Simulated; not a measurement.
**GaS (P6_3/mmc): spin-orbit coupling beyond the local functionals**

How far does spin-orbit coupling move the gap of GaS (P6_3/mmc)?

Main program and level: unnamed code; density functionals with and without spin-orbit coupling, plane waves, PAW.

**The experiments to reproduce.**

- Gap 3.05 eV: direct gap; 77 K; bulk crystal (earlier work) (quoted in “Vapor-liquid-solid growth of highly-mismatched semiconductor nanowires with high-fidelity van der Waals layer stacking”, 2022, arxiv:2211.03366).

- Gap 2.58 eV: gap from photoconductivity onset (indirect); photoconductivity spectroscopy; 300 K; bulk crystal (layered crystal grown by chemical vapour transport with I2) (“Photoelectric Properties of GaS1−xSex (0 ≤ x ≤ 1) Layered Crystals”, 2024, pmc:11054839).

- Gap 2.52 eV: optical gap from photocurrent edge; photoconductivity spectroscopy; bulk crystal (thick flake, 300-350 nm, on Au electrodes) (“Growth and Liquid-Phase Exfoliation of GaSe1−xSx Crystals”, 2022, pmc:9605154).

**1. Set-up**

The structure is hexagonal, space group P6_3/mmc (No. 194). Conventional cell: a = 3.585 Å, b = 3.585 Å, c = 15.500 Å, α = 90.00°, β = 90.00°, γ = 120.00°. Nearest to Ga lie 3 S at 2.34 Å and 1 Ga at 2.48 Å. Nearest to S lie 3 Ga at 2.34 Å. Farther neighbours and most contacts between anions are not listed.

The cell and positions come from the Crystallography Open Database and are kept as given unless a step says otherwise. The default PAW set here is soft_2. Its files were made with PBE.

**2. HSE06, 6×6×2 mesh**

This step: DFT, HSE06, plane waves, PAW.

File input.yaml:

```yaml
crystal:
  lattice:
    - [3.585, 0.0, 0.0]
    - [-1.7925, 3.1047010726, 0.0]
    - [0.0, 0.0, 15.5]
  atoms:
    - { symbol: Ga, position: [0.3333333333, 0.6666666667, 0.17] }
    - { symbol: Ga, position: [0.6666666667, 0.3333333333, 0.67] }
    - { symbol: Ga, position: [0.3333333333, 0.6666666667, 0.33] }
    - { symbol: Ga, position: [0.6666666667, 0.3333333333, 0.83] }
    - { symbol: S, position: [0.3333333333, 0.6666666667, 0.6] }
    - { symbol: S, position: [0.6666666667, 0.3333333333, 0.1] }
    - { symbol: S, position: [0.3333333333, 0.6666666667, 0.9] }
    - { symbol: S, position: [0.6666666667, 0.3333333333, 0.4] }
kpoints:
  mp_grid: { grid: [6, 6, 2] }
  band_path:
    path:
      - [0.0, 0.0, 0.0]
      - [0.5, 0.0, 0.0]
      - [0.33333333, 0.33333333, 0.0]
      - [0.0, 0.0, 0.5]
      - [0.5, 0.0, 0.5]
      - [0.33333333, 0.33333333, 0.5]
    npoints: 1
hamiltonian:
  xc: hse06
scf:
  occupations: { method: fixed }
  n_extra_bands: 6
output:
  eigenvalues: true
```

Launch:

```bash
> dft run input.yaml --threads 3 --pin off --max-ram 92160MiB --backend cuda --events-out ev --progress --plain --runs-dir out --devices 1 --max-vram 13GiB
```

Numbers of over 12 decimals in the logs are rounded to 6 here.

Output:

```text
scf.n_extra_bands = 6 over 38 filled bands (N_el = 76.0): the run solves 44 bands
GPUs: using 1 of 1 available (devices: 1).
Engine: dft, x86_64-unknown-linux-gnu
Pseudopotentials: kind: paw
Pseudopotential: Ga, paw, valence charge 13, recommended cutoff 420 eV (normal), Ga.paw
Pseudopotential: S, paw, valence charge 6, recommended cutoff 420 eV (normal), S.paw
Functional definition: HSE06
  parameter a = 0.25
  parameter omega = 0.11/bohr
  exchange = pbe_x - a*pbe_x_sr(omega) + a*exact_x_sr(omega)
  correlation = pbe_c
davidson cushion auto → on  (no smearing: the cushion is to keep the highest requested band from converging to the state above it; pin scf.eigensolver.cushion to override)
device memory: the entry about to start is reckoned to put 2.5 GiB on a device that reports 54.3 GiB free (of which the cap on the GPU budget leaves the run 13.0 GiB)
GPU FFT provider: cuFFT
GPU libraries: cuBLAS 13.8.2, cuFFT 12.4.0, cuSOLVER 12.3.4
Crystal: 8 atoms, lattice volume = 172.520 Å³
Basis set: ecut = 420 eV, 3333 PW (Γ)
Bands: 44, of which v1, the nominal top of the filled ones, is band 38 counted from 1 (37 counted from 0)
Symmetry: 24 space group operations
Space group: P63/mmc (ITA 194), of the structure as read, at distance tolerance 5.6e-5 Å
k-points: 14 of 72
Non-local potential: Ga, projectors of the file, l = 0: 2, l = 1: 2, l = 2: 3, l = 3: 1
Non-local potential: S, projectors of the file, l = 0: 2, l = 1: 2, l = 2: 2
PAW form: soft (Blöchl's): semilocal exchange-correlation on the pseudo side does not see the compensation charge
PAW frozen core: Ga, regenerated for the run's functional, and the local potential with it (the file was generated under x = pbe(κ = 0.804, μ = 0.219515), c = pbe(β = 0.066725))
PAW frozen core: S, regenerated for the run's functional, and the local potential with it (the file was generated under x = pbe(κ = 0.804, μ = 0.219515), c = pbe(β = 0.066725))
PAW one-centre angular grid: Ga, 590 points (default); XC on 64 Gauss nodes
PAW one-centre angular grid: S, 110 points (default); XC on 64 Gauss nodes
Initial density: superposition of atomic densities (neutral atoms: chi_scale 0, normalization atom), corrected by the library's trained network
Initial wavefunctions: pseudopotential atomic-orbital guess
GPU buffer pool allocated for 62208 grid points (all kernels)
GPU transforms: local potential and band sums: pruned to the plane-wave sphere, on 24×24×108
Functional: x = pbe(κ = 0.804, μ = 0.219515), c = pbe(β = 0.066725), warm-up for x = pbe(κ = 0.804, μ = 0.219515) + 0.25 (exact − pbe) at short range (hse, ω = 0.207870 Å⁻¹), c = pbe(β = 0.066725); HSE06 as pw.x's `hse` composes it (authors' and Libxc's form: `xc: wpbeh`)
[...]
Frozen-core exchange: fock
SCF iter   1: F=—  HF=-18749.845897 eV  |F-HF|=—  |Δ(HF+E_count)|=         —  Δρ=4.43e-5  dr2=7.77e-6  ethr=7.62e-7  ⟨swp⟩=3.1  Hψ=1455  notcnv=0
preconditioner: auto → none  [insulator: Δε(μ)=2.275 eV  Ē_g=16.261 eV  n_scr=52 (ndim 8)  ℏωp=24.6 eV  f_vac=0.035]
iter 2 solved again at ethr=3.73e-10 eV; its pass at ethr=8.26e-9 eV (dr2=2.83e-7 eV) is discarded
SCF iter   2: F=—  HF=-18749.845897 eV  |F-HF|=—  |Δ(HF+E_count)|=   7.26e-7  Δρ=1.71e-5  dr2=6.81e-7  ethr=3.73e-10  ⟨swp⟩=2.7  Hψ=3556  notcnv=0
SCF iter   3: F=—  HF=-18749.845900 eV  |F-HF|=—  |Δ(HF+E_count)|=   2.68e-6  Δρ=8.82e-6  dr2=2.34e-7  ethr=3.73e-10  ⟨swp⟩=5.1  Hψ=2161  notcnv=0  defer=6
SCF iter   4: F=-18749.845900 eV  HF=-18749.845900 eV  |F-HF|=3.80e-8  |Δ(HF+E_count)|=   4.57e-8  Δρ=2.37e-6  dr2=1.64e-8  ethr=2.78e-10  ⟨swp⟩=3.1  Hψ=1564  notcnv=0
SCF 3 converged in 4 iterations: F = -18749.845900 eV  dr2 = 1.64e-8
[...]
hybrid outer 2: dexx = +2.954e-6 eV, tail = 1.89e-7 eV, Δε = 2.54e-3 eV (about 1.20e-4 eV left of the loop's levels)
device memory: the entry about to start is reckoned to put 0.9 GiB on a device that reports 47.8 GiB free (of which the cap on the GPU budget leaves the run 13.0 GiB)
NSCF: frozen V_eff on 6 k-points
hybrid SCF converged: 2 outer / 12 inner (+3 warm-up), last move |dexx| = 2.95e-6 eV, tail = 1.89e-7 eV
Stability not checked: this state was not tested for a lower state beside it, because the functional holds exact exchange (a hybrid, or Hartree-Fock), whose exchange loop this test does not read (fock_operator; see scf.lower_state_search)
Free energy (F): -18749.845900 eV
Frozen-core exchange: fock
Harris-Foulkes:  -18749.845900 eV  (|F-HF|=3.80e-8)
Internal energy: -18749.845900 eV  (E = F + TS)
E sigma→0 (E₀):  -18749.845900 eV
Fermi energy:    5.853140 eV
--- Per-component energies (eV) ---
  E_band       = -475.563175
  E_kinetic    = 884.345642
  E_local      = -10004.351201  (includes V_loc(G=0)·N_el)
  E_nonlocal   = 1820.883010
  E_hartree    = 4628.297499
  E_xc         = -532.438062
  E_vxc        = -464.988693  (∫ρ·V_xc dr)
  E_exx        = -237.643225  (= α·E_x^exact, valence–valence)
  E_paw        = -10263.241920  (= ΣΔE_a)
  E_vpaw       = -1492.759574  (= ΣTr[D̂ρ^β])
  E_aug_tail   = -0.000450  (compensation charges beyond the density's cutoff)
  E_ewald      = -5045.772784
  E_core_change = 0.075590  (= ΣΔE_core)
  E_smearing   = -0.000000  (= −TS)
  E_closure    = -0.000000  (closes the sum)
  Σ components = -18749.845900   (vs F -18749.845900, Δ=0.00e0)
--- Band table (eV; the first three rows and the last of 14) ---
  k-point 0: bands = [... 34 lower, 4.2999, 4.2999, 4.3295, 5.8531, 8.4876, 9.1958, 9.6738, 9.8933, ... 2 higher]
  k-point 1: bands = [... 34 lower, 4.2672, 4.2672, 5.1231, 5.1231, 8.9138, 8.9138, 9.7625, 9.7625, ... 2 higher]
  k-point 2: bands = [... 34 lower, 3.7893, 3.9321, 4.7109, 5.6243, 9.6203, 9.8687, 9.9140, 10.1756, ... 2 higher]
  k-point 13: bands = [... 34 lower, 3.0565, 3.0565, 3.8976, 3.8976, 8.5364, 8.5364, 9.9411, 9.9411, ... 2 higher]
```

It took 36 s on 1 × NVIDIA H100 80GB HBM3 (shared by 6 runs) with 3 threads of AMD EPYC 7R13 (Zen 3), shared host; peak memory 1.6 GiB.

This step gave:

```yaml
gap: 2.275 eV
valence_top_at: Γ
conduction_bottom_at: M
least_direct_gap: 2.634 eV
exact_exchange_fraction: 0.25
```

The gap is indirect, with the least direct gap 0.36 eV higher.

**3. HSE06+SOC, 6×6×2 mesh**

Spin-orbit coupling can split or shift the edges; a non-collinear run measures by how much.

This step: DFT, HSE06 with spin-orbit coupling, plane waves, PAW.

input.yaml: that of step 2 with these lines changed.

```diff
@@ -29,3 +29,6 @@
   occupations: { method: fixed }
-  n_extra_bands: 6
+  n_extra_bands: 12
+magnetization:
+  noncollinear: true
+  spin_orbit: true
 output:
```

Output:

```text
[...]
GPUs: using 1 of 1 available (devices: 1).
[...]
non-collinear run that drives no moment, with spin-orbit: no starting moment large enough to seed its density (crystal.atoms[].spin), no starting occupations that ask for one, no magnetisation constraint and no magnetic field, so the semilocal B_xc is pinned to zero
[...]
GPU FFT provider: cuFFT
GPU libraries: cuBLAS 13.8.2, cuFFT 12.4.0, cuSOLVER 12.3.4
Crystal: 8 atoms, lattice volume = 172.520 Å³
Basis set: ecut = 420 eV, 3333 PW (Γ)
Bands: 88, of which v1, the nominal top of the filled ones, is band 76 counted from 1 (75 counted from 0)
Symmetry: 24 space group operations + 24 with time reversal
[...]
k-points: 14 of 72
Projection manifold: j_resolved (fully-relativistic pseudo-atomic orbitals)
[...]
GPU buffer pool allocated for 62208 grid points (all kernels)
[...]
SCF iter   1: F=—  HF=-18747.511622 eV  |F-HF|=—  |Δ(HF+E_count)|=         —  Δρ=4.41e-2  dr2=8.64e0  dr2_m=0.00e0 (ungated)  ethr=1.00e-1  |M|=0.00e0 ∫|m|=0.00e0 μB  |m|>n=0.0e0 m-floor=0.0e0 τ_xc=0.0e0  β_m=0.30  ⟨swp⟩=4.5  Hψ=4879  notcnv=0
[...]
SCF iter   4: F=—  HF=-18745.800950 eV  |F-HF|=—  |Δ(HF+E_count)|=   6.19e-2  Δρ=4.31e-3  dr2=1.86e-2  dr2_m=0.00e0 (ungated)  ethr=2.81e-5  |M|=0.00e0 ∫|m|=0.00e0 μB  |m|>n=0.0e0 m-floor=0.0e0 τ_xc=0.0e0  β_m=0.50  ⟨swp⟩=4.2  Hψ=7084  notcnv=0
eigensolver tolerance schedule: the retry pair's looser diagonalisation over-reported the residual by 0.15 of it (diagonalisation noise at 0.16 of the residual, at the tolerance the schedule requests for it); recorded, not acted on — ethr = c·dr2/N_el stays at c = 1.0e-1
SCF iter   5: F=—  HF=-18745.797459 eV  |F-HF|=—  |Δ(HF+E_count)|=   3.49e-3  Δρ=1.44e-3  dr2=1.47e-3  dr2_m=0.00e0 (ungated)  ethr=2.45e-5  |M|=0.00e0 ∫|m|=0.00e0 μB  |m|>n=0.0e0 m-floor=0.0e0 τ_xc=0.0e0  β_m=0.47  ⟨swp⟩=3.0  Hψ=3380  notcnv=0
SCF iter   6: F=-18745.797221 eV  HF=-18745.797239 eV  |F-HF|=1.80e-5  |Δ(HF+E_count)|=   2.20e-4  Δρ=2.94e-4  dr2=9.49e-5  dr2_m=0.00e0 (ungated)  ethr=1.94e-6  |M|=0.00e0 ∫|m|=0.00e0 μB  |m|>n=0.0e0 m-floor=0.0e0 τ_xc=0.0e0  ⟨swp⟩=3.0  Hψ=3571  notcnv=0
SCF 1 stopped early in 6 iterations: F = -18745.797221 eV  dr2 = 9.49e-5
[...]
GPU FFT provider: cuFFT
GPU libraries: cuBLAS 13.8.2, cuFFT 12.4.0, cuSOLVER 12.3.4
Projection manifold: j_resolved (fully-relativistic pseudo-atomic orbitals)
[...]
GPU buffer pool allocated for 62208 grid points (all kernels)
[...]
Frozen-core exchange: fock
SCF iter   1: F=—  HF=-18747.264513 eV  |F-HF|=—  |Δ(HF+E_count)|=         —  Δρ=1.27e-2  dr2=1.21e-1  dr2_m=0.00e0 (ungated)  ethr=1.25e-6  |M|=0.00e0 ∫|m|=0.00e0 μB  |m|>n=0.0e0 m-floor=0.0e0 τ_xc=0.0e0  β_m=0.30  ⟨swp⟩=7.5  Hψ=6872  notcnv=0
[...]
SCF iter   7: F=-18747.238169 eV  HF=-18747.238170 eV  |F-HF|=2.49e-7  |Δ(HF+E_count)|=   2.10e-5  Δρ=2.22e-5  dr2=4.96e-6  dr2_m=0.00e0 (ungated)  ethr=7.03e-8  |M|=0.00e0 ∫|m|=0.00e0 μB  |m|>n=0.0e0 m-floor=0.0e0 τ_xc=0.0e0  ⟨swp⟩=3.0  Hψ=3411  notcnv=0
SCF 2 stopped early in 7 iterations: F = -18747.238169 eV  dr2 = 4.96e-6
[...]
hybrid outer 1: dexx = +3.772e-2 eV, tail = 1.16e-4 eV
GPU FFT provider: cuFFT
GPU libraries: cuBLAS 13.8.2, cuFFT 12.4.0, cuSOLVER 12.3.4
Projection manifold: j_resolved (fully-relativistic pseudo-atomic orbitals)
GPU buffer pool allocated for 62208 grid points (all kernels)
[...]
Frozen-core exchange: fock
SCF iter   1: F=—  HF=-18747.237404 eV  |F-HF|=—  |Δ(HF+E_count)|=         —  Δρ=4.14e-5  dr2=8.64e-6  dr2_m=0.00e0 (ungated)  ethr=7.64e-7  |M|=0.00e0 ∫|m|=0.00e0 μB  |m|>n=0.0e0 m-floor=0.0e0 τ_xc=0.0e0  β_m=0.30  ⟨swp⟩=3.1  Hψ=2900  notcnv=0
[...]
SCF iter   4: F=-18747.237407 eV  HF=-18747.237407 eV  |F-HF|=3.78e-8  |Δ(HF+E_count)|=   4.11e-8  Δρ=4.36e-6  dr2=3.46e-8  dr2_m=0.00e0 (ungated)  ethr=3.51e-10  |M|=0.00e0 ∫|m|=0.00e0 μB  |m|>n=0.0e0 m-floor=0.0e0 τ_xc=0.0e0  ⟨swp⟩=3.1  Hψ=3054  notcnv=0
SCF 3 converged in 4 iterations: F = -18747.237407 eV  dr2 = 3.46e-8
[...]
NSCF: frozen V_eff on 6 k-points
[...]
Magnetization: |M| = 0.0000 μB,  M = (+0.0000, +0.0000, +0.0000) μB
Absolute magnetization: 0.0000 μB (∫|m|)
  site 0: m = (+0.0000, +0.0000, +0.0000) μB, |m| = 0.0000 μB  (R = 0.96 Å)
  site 1: m = (+0.0000, +0.0000, +0.0000) μB, |m| = 0.0000 μB  (R = 0.96 Å)
  site 2: m = (+0.0000, +0.0000, +0.0000) μB, |m| = 0.0000 μB  (R = 0.96 Å)
  site 3: m = (+0.0000, +0.0000, +0.0000) μB, |m| = 0.0000 μB  (R = 0.96 Å)
  site 4: m = (+0.0000, +0.0000, +0.0000) μB, |m| = 0.0000 μB  (R = 0.96 Å)
  site 5: m = (+0.0000, +0.0000, +0.0000) μB, |m| = 0.0000 μB  (R = 0.96 Å)
  site 6: m = (+0.0000, +0.0000, +0.0000) μB, |m| = 0.0000 μB  (R = 0.96 Å)
  site 7: m = (+0.0000, +0.0000, +0.0000) μB, |m| = 0.0000 μB  (R = 0.96 Å)
Free energy (F): -18747.237407 eV
Frozen-core exchange: fock
[...]
Internal energy: -18747.237407 eV  (E = F + TS)
E sigma→0 (E₀):  -18747.237407 eV
Fermi energy:    5.855191 eV
[...]
--- Band table (eV; the first three rows and the last of 14) ---
  k-point 0: bands = [... 72 lower, 4.3417, 4.3417, 5.8552, 5.8552, 8.4875, 8.4875, 9.1954, 9.1954, ... 8 higher]
  k-point 1: bands = [... 72 lower, 5.1261, 5.1261, 5.1261, 5.1261, 8.9136, 8.9136, 8.9136, 8.9136, ... 8 higher]
  k-point 2: bands = [... 72 lower, 4.7123, 4.7123, 5.6252, 5.6252, 9.6203, 9.6203, 9.8667, 9.8667, ... 8 higher]
  k-point 13: bands = [... 72 lower, 3.8865, 3.8865, 3.9081, 3.9081, 8.5279, 8.5279, 8.5457, 8.5457, ... 8 higher]
```

Elapsed: 2.7 min, on 1 × NVIDIA H100 80GB HBM3 (shared by 6 runs) with 3 threads; peak memory 3.6 GiB.

This step gave:

* gap: 2.273 eV
* valence top at: Γ
* conduction bottom at: M
* least direct gap: 2.632 eV
* exact-exchange fraction: 0.25

The gap is that of HSE06.

**4. Together**

Times are wall times on 1 × NVIDIA H100 80GB HBM3 (shared by 6 runs) with 3 threads of AMD EPYC 7R13 (Zen 3), shared host, good to a factor of about two.

```csv
level,gap (eV),with coupling (eV),change (eV),time,with coupling
HSE06,2.28,2.27,−0.002,36 s,2.7 min
```

**5. What came out**

```
HSE06     : 2.28 eV
HSE06+SOC : 2.27 eV
```

In words: Spin-orbit coupling changes the gap by −0.002 eV and the least direct gap by −0.002 eV. Against experiment, by HSE06+SOC: the direct gap of 2.63 eV lies −0.42 eV from the measured 3.05 eV (direct, 77 K, quoted 2022); the gap of 2.27 eV lies −0.31 eV from the measured 2.58 eV (transport, 300 K, 2024); the gap of 2.27 eV lies −0.25 eV from the measured 2.52 eV (optical, 2022). An exciton line or allowed optical edge lies below the quasiparticle gap by the binding energy; a forbidden edge can push the onset above it. The lattice is static and excitons are left out.

[Paths, hosts, dates, memory and timing lines, banners, echoed tables and standing remarks are left out of the program output.]

[Logs are printed without paths, hosts, clocks, repeated set-up lines and the standing remarks that a program may print on its own settings, such as how far it seeks lower states.]

[Runs of the session that timed out or met a known fault of the program may be left out.]

[Cells called generated may have been cut or substituted from an entry of the Crystallography Open Database or the Materials Project.]

[Hosts, paths, dates, database ids (printed as entryN), source tags and the programs' standing remarks are cut or masked in the printed files.]
